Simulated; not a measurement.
## The vacancy V_F in MgF2 (P4_2/mnm) at charge −1

Aim: the structure, spin and electronic states of V_F in MgF2 (P4_2/mnm) with charge −1. The model is a cell of 96 host atoms with 1 F taken out.

Method: plane-wave PAW DFT, PBEsol; relaxation and single points of a defect supercell at fixed charge in a uniform background.

### 1. The structure

The cell holds 95 atoms: 32 Mg and 63 F. Its edges and angles: a = 11.119 Å, b = 11.119 Å, c = 13.122 Å, α = 53.8°, β = 53.8°, γ = 72.3°. It derives from MgF2 (space group P4_2/mnm). Nearest the centre at fractional (0.500, 0.500, 0.652): Mg87 at 1.99 Å, Mg14 at 2.00 Å, Mg85 at 2.00 Å, F89 at 2.58 Å, F72 at 2.82 Å, F43 at 2.82 Å, F44 at 2.82 Å, F71 at 2.82 Å. The cell carries charge −1.

Known beforehand: the electronic dielectric constant, (2.03, 2.03, 2.06), and the static one, (5.73, 5.73, 4.84), from a response run on this crystal (DFPT, PBEsol) at that run's own cell.

The cell's shortest repeat is 11.1 Å.

### 2. Geometry, PBEsol

Random displacements of about 0.05 Å break the site symmetry at the start, so that the relaxation can reach a distorted minimum if there is one. Forces are taken at one point at (¼, ¼, ¼). The cell holds 1 electron more than the neutral one, with a uniform background that keeps it neutral on the whole.

Input file qm1.relax/input.yaml:

```yaml
crystal:
  lattice:
    - [0.0, 9.27873723, 6.12728237]
    - [9.27873723, 0.0, 6.12728237]
    - [9.27873723, 9.27873723, 0.0]
  atoms:
    - { symbol: Mg, position: [0.125, 0.125, 0.125] }
    - { symbol: Mg, position: [0.375, 0.375, 0.375] }
[... 3 atom lines left out ...]
    - { symbol: F, position: [0.25, 0.25, 0.09826869] }
[... 1 atom line left out ...]
    - { symbol: F, position: [0.47326869, 0.27673131, 0.125] }
[... 5 atom lines left out ...]
    - { symbol: Mg, position: [0.375, 0.375, 0.875] }
[... 1 atom line left out ...]
    - { symbol: Mg, position: [0.25, 0.25, 0.75] }
[... 3 atom lines left out ...]
    - { symbol: F, position: [0.47326869, 0.27673131, 0.625] }
[... 1 atom line left out ...]
    - { symbol: F, position: [0.25, 0.25, 0.90173131] }
[... 1 atom line left out ...]
    - { symbol: F, position: [0.27673131, 0.47326869, 0.625] }
[... 1 atom line left out ...]
    - { symbol: Mg, position: [0.375, 0.875, 0.375] }
    - { symbol: Mg, position: [0.0, 0.5, 0.0] }
[... 1 atom line left out ...]
    - { symbol: F, position: [0.0, 0.5, 0.34826869] }
[... 4 atom lines left out ...]
    - { symbol: F, position: [0.25, 0.75, 0.40173131] }
[... 2 atom lines left out ...]
    - { symbol: Mg, position: [0.125, 0.625, 0.625] }
[... 1 atom line left out ...]
    - { symbol: Mg, position: [0.0, 0.5, 0.5] }
    - { symbol: Mg, position: [0.25, 0.75, 0.75] }
    - { symbol: F, position: [0.0, 0.5, 0.84826869] }
    - { symbol: F, position: [0.25, 0.75, 0.59826869] }
    - { symbol: F, position: [0.22326869, 0.52673131, 0.875] }
    - { symbol: F, position: [0.47326869, 0.77673131, 0.625] }
[... 1 atom line left out ...]
    - { symbol: F, position: [0.25, 0.75, 0.90173131] }
[... 3 atom lines left out ...]
    - { symbol: Mg, position: [0.875, 0.375, 0.375] }
    - { symbol: Mg, position: [0.5, 0.0, 0.0] }
[... 1 atom line left out ...]
    - { symbol: F, position: [0.5, 0.0, 0.34826869] }
[... 4 atom lines left out ...]
    - { symbol: F, position: [0.75, 0.25, 0.40173131] }
[... 2 atom lines left out ...]
    - { symbol: Mg, position: [0.625, 0.125, 0.625] }
[... 1 atom line left out ...]
    - { symbol: Mg, position: [0.5, 0.0, 0.5] }
    - { symbol: Mg, position: [0.75, 0.25, 0.75] }
    - { symbol: F, position: [0.5, 0.0, 0.84826869] }
    - { symbol: F, position: [0.75, 0.25, 0.59826869] }
[... 3 atom lines left out ...]
    - { symbol: F, position: [0.75, 0.25, 0.90173131] }
    - { symbol: F, position: [0.52673131, 0.22326869, 0.875] }
    - { symbol: F, position: [0.77673131, 0.47326869, 0.625] }
[... 1 atom line left out ...]
    - { symbol: Mg, position: [0.875, 0.875, 0.375] }
    - { symbol: Mg, position: [0.5, 0.5, 0.0] }
    - { symbol: Mg, position: [0.75, 0.75, 0.25] }
    - { symbol: F, position: [0.5, 0.5, 0.34826869] }
[... 1 atom line left out ...]
    - { symbol: F, position: [0.72326869, 0.52673131, 0.375] }
[... 2 atom lines left out ...]
    - { symbol: F, position: [0.75, 0.75, 0.40173131] }
    - { symbol: F, position: [0.52673131, 0.72326869, 0.375] }
[... 1 atom line left out ...]
    - { symbol: Mg, position: [0.625, 0.625, 0.625] }
[... 1 atom line left out ...]
    - { symbol: Mg, position: [0.5, 0.5, 0.5] }
[... 1 atom line left out ...]
    - { symbol: F, position: [0.5, 0.5, 0.84826869] }
    - { symbol: F, position: [0.75, 0.75, 0.59826869] }
    - { symbol: F, position: [0.72326869, 0.52673131, 0.875] }
[... 2 atom lines left out ...]
    - { symbol: F, position: [0.52673131, 0.72326869, 0.875] }
    - { symbol: F, position: [0.77673131, 0.97326869, 0.625] }
  host:
    repeats: [2, 2, 2]
    atoms:
      - { symbol: Mg, position: [0.25, 0.25, 0.25] }
      - { symbol: Mg, position: [0.75, 0.75, 0.75] }
      # ... 10 more atoms of the perfect host
total_charge: -1
basis:
  ecutwfc: 420
  xc_grid: 2
hamiltonian:
  xc: pbesol
  pseudopotentials: { kind: paw, paw: { folder: soft_1 }, xc_functional: pbe }
kpoints:
  mp_grid: { grid: [1, 1, 1], shift: [0.25, 0.25, 0.25] }
scf:
  occupations: { method: fixed }
  max_iter: 100
output:
  forces: true
  charged_corrections:
    epsilon: [2.03, 2.03, 2.06]
    static_epsilon: [5.73, 5.73, 4.84]
    defect_position: [0.5, 0.5, 0.651731]
relax:
  f_tol: 0.02
  max_steps: 80
  random_displacement: { amplitude: 0.05, seed: 3156 }
checkpoint:
  write: "../qm1.relax.run"
  compress: false
  write_wavefunctions: true
  write_every: 100000
```

Command:

```sh
dft run input.yaml --threads 4 --pin off --max-ram 15073MiB --backend cpu --events-out ev --progress --plain --runs-dir out
```

Numbers of over 12 decimals in the logs are rounded to 6 here.

The program printed:

```text
[... repeated set-up lines and file paths are left out, and long positions are rounded to six places ...]
Engine: dft, aarch64-unknown-linux-gnu
Pseudopotentials: kind: paw
Pseudopotential: Mg, paw, valence charge 10, recommended cutoff 420 eV (normal), soft_1/Mg.paw
Pseudopotential: F, paw, valence charge 7, recommended cutoff 420 eV (normal), soft_1/F.paw
Functional definition: PBEsol
  exchange = pbesol_x
  correlation = pbesol_c
Crystal: 95 atoms, lattice volume = 1055.056 Å³
Basis set: ecut = 420 eV, 20593 PW (Γ), exchange–correlation on 150×150×180 points (8 copies of the dense FFT grid, shifted against one another)
Bands: 476, of which v1, the nominal top of the filled ones, is band 381 counted from 1 (380 counted from 0)
Symmetry: 1 space group operations
k-points: 1
Non-local potential: Mg, projectors of the file, l = 0: 3, l = 1: 2, l = 2: 1
Non-local potential: F, projectors of the file, l = 0: 2, l = 1: 2, l = 2: 1
PAW form: soft (Blöchl's): semilocal exchange-correlation on the pseudo side does not see the compensation charge
PAW frozen core: Mg, regenerated for the run's functional, and the local potential with it (the file was generated under x = pbe(κ = 0.804, μ = 0.219515), c = pbe(β = 0.066725))
PAW frozen core: F, regenerated for the run's functional, and the local potential with it (the file was generated under x = pbe(κ = 0.804, μ = 0.219515), c = pbe(β = 0.066725))
PAW one-centre angular grid: Mg, 110 points (default); XC on 64 Gauss nodes
PAW one-centre angular grid: F, 110 points (default); XC on 64 Gauss nodes
Initial density: superposition of atomic densities (chi_scale 0.1, normalization cell, long waves kept (reshape's long-wave potential 0.36 eV rms))
Initial wavefunctions: pseudopotential atomic-orbital guess
Functional: x = pbesol(κ = 0.804, μ = 0.123457), c = pbesol(β = 0.046)
SCF iter   1: F=—  HF=-111796.670689 eV  |F-HF|=—  |Δ(HF+E_count)|=         —  Δρ=1.18e-1  dr2=1.04e2  ethr=3.10e-3  ⟨swp⟩=4.0  Hψ=1604  notcnv=0  defer=92
preconditioner: auto → Resta (q_TF=auto, 2.584 Å⁻¹)  ε∞=3.0  [insulator: Δε(μ)=2.932 eV  Ē_g=18.176 eV  n_scr=312 (ndim 8)  ℏωp=25.7 eV  f_vac=0.005  ε∞_Penn≈3.0]
SCF iter   2: F=—  HF=-111765.458781 eV  |F-HF|=—  |Δ(HF+E_count)|=    3.12e1  Δρ=4.71e-2  dr2=2.14e1  ethr=3.10e-3  ⟨swp⟩=3.0  Hψ=866  notcnv=0  defer=93
SCF iter   3: F=—  HF=-111761.371755 eV  |F-HF|=—  |Δ(HF+E_count)|=    4.09e0  Δρ=1.85e-2  dr2=3.92e0  ethr=2.81e-3  ⟨swp⟩=3.0  Hψ=863  notcnv=0  defer=89
SCF iter   4: F=—  HF=-111760.445550 eV  |F-HF|=—  |Δ(HF+E_count)|=   9.26e-1  Δρ=4.11e-3  dr2=2.47e-1  ethr=5.15e-4  ⟨swp⟩=2.0  Hψ=684  notcnv=0  defer=89
SCF iter   5: F=—  HF=-111760.441473 eV  |F-HF|=—  |Δ(HF+E_count)|=   4.08e-3  Δρ=1.53e-3  dr2=3.43e-2  ethr=3.25e-5  ⟨swp⟩=4.0  Hψ=772  notcnv=0  defer=93
SCF iter   6: F=—  HF=-111760.444768 eV  |F-HF|=—  |Δ(HF+E_count)|=   3.29e-3  Δρ=6.25e-4  dr2=3.54e-3  ethr=4.50e-6  ⟨swp⟩=3.0  Hψ=591  notcnv=0  defer=93
SCF iter   7: F=—  HF=-111760.448333 eV  |F-HF|=—  |Δ(HF+E_count)|=   3.57e-3  Δρ=2.51e-4  dr2=5.00e-4  ethr=4.64e-7  ⟨swp⟩=2.0  Hψ=769  notcnv=0  defer=93
SCF iter   8: F=—  HF=-111760.448418 eV  |F-HF|=—  |Δ(HF+E_count)|=   8.50e-5  Δρ=7.90e-5  dr2=4.43e-5  ethr=6.56e-8  ⟨swp⟩=2.0  Hψ=646  notcnv=0  defer=93
SCF iter   9: F=-111760.448457 eV  HF=-111760.448455 eV  |F-HF|=1.99e-6  |Δ(HF+E_count)|=   3.63e-5  Δρ=1.50e-5  dr2=2.12e-6  ethr=1.31e-9  ⟨swp⟩=4.0  Hψ=1390  notcnv=0
SCF 1 converged in 9 iterations: F = -111760.448457 eV  dr2 = 2.12e-6
  greatest PAW one-centre occupation: 1.000 electrons in one spin orbital (limit 2), on the Mg atom at site 61 (counted from 0), in its partial waves of l = 0
relax step   1: F+E_penalty+E_count = -111760.44845668 eV  Δ(F+E_penalty+E_count) = +0.000e0 eV  max|allowed force component| = 9.768e-1 eV/Å  Δτ_max = 0.0000 Å  (9 SCF iters, dr2 threshold 1.00e-5 eV, accepted)
[... the SCF cycles and remarks between the steps are left out from here to the last step ...]
relax step   2: F+E_penalty+E_count = -111761.11796813 eV  Δ(F+E_penalty+E_count) = -6.695e-1 eV  max|allowed force component| = 7.865e-1 eV/Å  Δτ_max = 0.0576 Å  (6 SCF iters, dr2 threshold 5.96e-5 eV, accepted)
relax step   3: F+E_penalty+E_count = -111761.79966866 eV  Δ(F+E_penalty+E_count) = -6.817e-1 eV  max|allowed force component| = 2.068e-1 eV/Å  Δτ_max = 0.1948 Å  (6 SCF iters, dr2 threshold 3.87e-5 eV, accepted)
relax step   4: F+E_penalty+E_count = -111761.84256278 eV  Δ(F+E_penalty+E_count) = -4.289e-2 eV  max|allowed force component| = 7.714e-2 eV/Å  Δτ_max = 0.0370 Å  (6 SCF iters, dr2 threshold 2.96e-6 eV, accepted)
relax step   5: F+E_penalty+E_count = -111761.85106206 eV  Δ(F+E_penalty+E_count) = -8.499e-3 eV  max|allowed force component| = 9.889e-3 eV/Å  Δτ_max = 0.0324 Å  (6 SCF iters, dr2 threshold 4.11e-7 eV, accepted)
iter 1 solved again at ethr=1.59e-11 eV; its pass at ethr=3.10e-3 eV (dr2=1.21e-7 eV) is discarded
SCF iter   1: F=—  HF=-111761.851367 eV  |F-HF|=—  |Δ(HF+E_count)|=         —  Δρ=4.86e-6  dr2=1.25e-7  ethr=1.59e-11  ⟨swp⟩=2.0  Hψ=1538  notcnv=0  defer=88
SCF iter   2: F=—  HF=-111761.851062 eV  |F-HF|=—  |Δ(HF+E_count)|=   3.05e-4  Δρ=2.85e-6  dr2=5.04e-8  ethr=1.31e-11  ⟨swp⟩=2.0  Hψ=1973  notcnv=0
SCF iter   3: F=-111761.851062 eV  HF=-111761.851062 eV  |F-HF|=1.39e-8  |Δ(HF+E_count)|=   1.49e-8  Δρ=1.54e-6  dr2=1.67e-8  ethr=6.62e-12  ⟨swp⟩=2.0  Hψ=1263  notcnv=0
SCF 6 converged in 3 iterations: F = -111761.851062 eV  dr2 = 1.67e-8
relax step   6: F+E_penalty+E_count = -111761.85106208 eV  Δ(F+E_penalty+E_count) = -2.037e-8 eV  max|allowed force component| = 9.890e-3 eV/Å  Δτ_max = 0.0000 Å  (3 SCF iters, accepted)
NSCF: frozen V_eff on 1 k-points
the band table was solved once a step of the walk had ended and its energy, with any forces and stress, was formed, with the checks that follow a solve (1930 applications of the Hamiltonian). They found nothing against the state; [...]
SCF converged after 3 iterations
Free energy (F): -111761.851062 eV
Harris-Foulkes:  -111761.851062 eV  (|F-HF|=1.39e-8)
Internal energy: -111761.851062 eV  (E = F + TS)
E sigma→0 (E₀):  -111761.851062 eV
Fermi energy:    7.631787 eV
--- Per-component energies (eV) ---
  E_band       = -13208.270406
  E_kinetic    = 14807.535650
  E_local      = -88342.604830  (includes V_loc(G=0)·N_el)
  E_nonlocal   = 11766.104934
  E_hartree    = 30916.729977
  E_xc         = -5674.289666
  E_vxc        = -7329.477630  (∫ρ·V_xc dr)
  E_paw        = -21768.452965  (= ΣΔE_a)
  E_vpaw       = -5943.330247  (= ΣTr[D̂ρ^β])
  E_aug_tail   = 0.040165  (compensation charges beyond the density's cutoff)
  E_ewald      = -53471.471809
  E_core_change = 4.557482  (= ΣΔE_core)
  E_smearing   = -0.000000  (= −TS)
  E_closure    = 0.000000  (closes the sum)
  E_deformation_potential = -12.746814  (in the stress; not in F)
  Σ components = -111761.851062   (vs F -111761.851062, Δ=0.00e0)
--- Forces (eV/Å), atoms counted from 1 ---
  atom   1  Mg     0.00225255     0.00069656    -0.00300364
  atom   2  Mg    -0.00059460     0.00108610     0.00871502
  [... 11 atoms left out ...]
  atom  14  Mg     0.00989094     0.00768020     0.00117029
  [... 5 atoms left out ...]
  atom  20  F      0.00584878     0.00265684    -0.00394713
  [... 3 atoms left out ...]
  atom  24  F      0.00512189     0.00315756    -0.00368472
  [... 18 atoms left out ...]
  atom  43  F     -0.00875841     0.00360949     0.00319471
  [... 27 atoms left out ...]
  atom  71  F     -0.00068368    -0.00601607     0.00047859
  atom  72  F     -0.00085042    -0.00298301    -0.00487104
  [... 6 atoms left out ...]
  atom  79  F      0.00181019     0.00408207    -0.00119928
  [... 5 atoms left out ...]
  atom  85  Mg    -0.00023901     0.00195514     0.00120185
  [... 1 atom left out ...]
  atom  87  Mg    -0.00125858    -0.00016621     0.00557417
  [... 1 atom left out ...]
  atom  89  F     -0.00398719    -0.00265360    -0.00064724
  [... 6 atoms left out ...]
  max |Σ_I F_I| component: 8.46e-5 eV/Å
--- Charged-cell corrections in eV (Makov–Payne, q = -1.000 e, ε = [5.730, 5.730, 4.840]) ---
  F (periodic)     = -111761.851062  (uncorrected; the corrections below are reported, never added to it)
  E_corr1          = +0.377146  (monopole, q²α_M/2ε̄L, of the cell on which ε is isotropic)
  F Makov-Payne    = -111761.473916  (F + E_corr1; no measured alignment; for a localised charge, not one spread in a band: unchecked)
  no potential alignment in this run, which stands beside a crystal: run the host's input off dft write-host-input, and read the two finished runs by dft place-levels (neither reads a slab, a wire or a sheet, whose cell leaves a vacuum)
--- Band table (eV) ---
  k-point 0: bands = ["-68.4583", "-68.4155", "-68.4144", "-68.4132", [... 468 left out ...] "17.6516", "17.6617", "17.6846", "17.7094"]
--- Relaxed structure (6 steps of the walk, 6 accepted, 0 SCFs on fresh bases) ---
  F+E_penalty+E_count = -111761.85106208 eV   max|allowed force component| = 9.890e-3 eV/Å
  atoms:
    - { symbol: Mg, position: [0.125911, 0.126952, 0.124091] }
    - { symbol: Mg, position: [0.375874, 0.376927, 0.376865] }
    [... 11 atoms left out ...]
    - { symbol: Mg, position: [0.381563, 0.382551, 0.857506] }
    [... 5 atoms left out ...]
    - { symbol: F, position: [0.471639, 0.272752, 0.623633] }
    [... 3 atoms left out ...]
    - { symbol: F, position: [0.271947, 0.472485, 0.623573] }
    [... 18 atoms left out ...]
    - { symbol: F, position: [0.218045, 0.526634, 0.879890] }
    [... 27 atoms left out ...]
    - { symbol: F, position: [0.525604, 0.219064, 0.879995] }
    - { symbol: F, position: [0.781437, 0.474891, 0.623970] }
    [... 6 atoms left out ...]
    - { symbol: F, position: [0.727699, 0.528926, 0.367781] }
    [... 5 atoms left out ...]
    - { symbol: Mg, position: [0.617839, 0.618870, 0.621356] }
    [... 1 atom left out ...]
    - { symbol: Mg, position: [0.499735, 0.500601, 0.519406] }
    [... 1 atom left out ...]
    - { symbol: F, position: [0.499717, 0.500707, 0.850296] }
    [... 6 atoms left out ...]
```

It took 2.3 min on 4 threads of Arm Neoverse V2, shared host; peak memory 2.9 GiB.

The steps of the relaxation:

```csv
step,energy less that of the first step (eV),largest force component (eV/Å)
1,0.0000,0.9768
2,-0.6695,0.7865
3,-1.3512,0.2068
4,-1.3941,0.0771
5,-1.4026,0.0099
6,-1.4026,0.0099
```

The atoms that moved most (Å, from the sites as typed, ahead of the random displacement, the mean shift of all atoms taken out):

```csv
atom,dx,dy,dz,length
Mg87,0.184,0.185,-0.001,0.260
Mg14,-0.094,-0.094,0.084,0.157
Mg85,-0.093,-0.093,-0.084,0.156
F20,-0.052,-0.021,-0.037,0.067
F24,-0.022,-0.051,-0.037,0.067
F79,-0.049,-0.019,0.038,0.064
F83,-0.020,-0.049,0.036,0.064
F22,-0.017,-0.017,-0.056,0.061
```

The largest force component ends at 0.0099 eV/Å, within the tolerance of 0.02 eV/Å. The energy fell by 1.40 eV, counted from the randomly displaced start.

The atoms nearest to the centre after the run:

```csv
atom,distance (Å)
Mg87,1.734
Mg14,1.849
Mg85,1.854
F89,2.608
F71,2.870
F72,2.872
F43,2.879
F44,2.881
F20,2.888
F79,2.889
F24,2.893
F83,2.894
```

(Part 1 of 2 ends here.)

[Logs are printed without paths, hosts, clocks, repeated set-up lines and the standing remarks that a program may print on its own settings, such as how far it seeks lower states.]

[Hosts, paths, dates, database ids (printed as entryN), source tags and the programs' standing remarks are cut or masked in the printed files.]

[A defect's name tells the site on which it was built; relaxed atoms can leave that site.]

[For some hosts the program warned that the k-mesh of the response run may be too coarse for force constants and the static dielectric constant; such warnings are not shown here.]
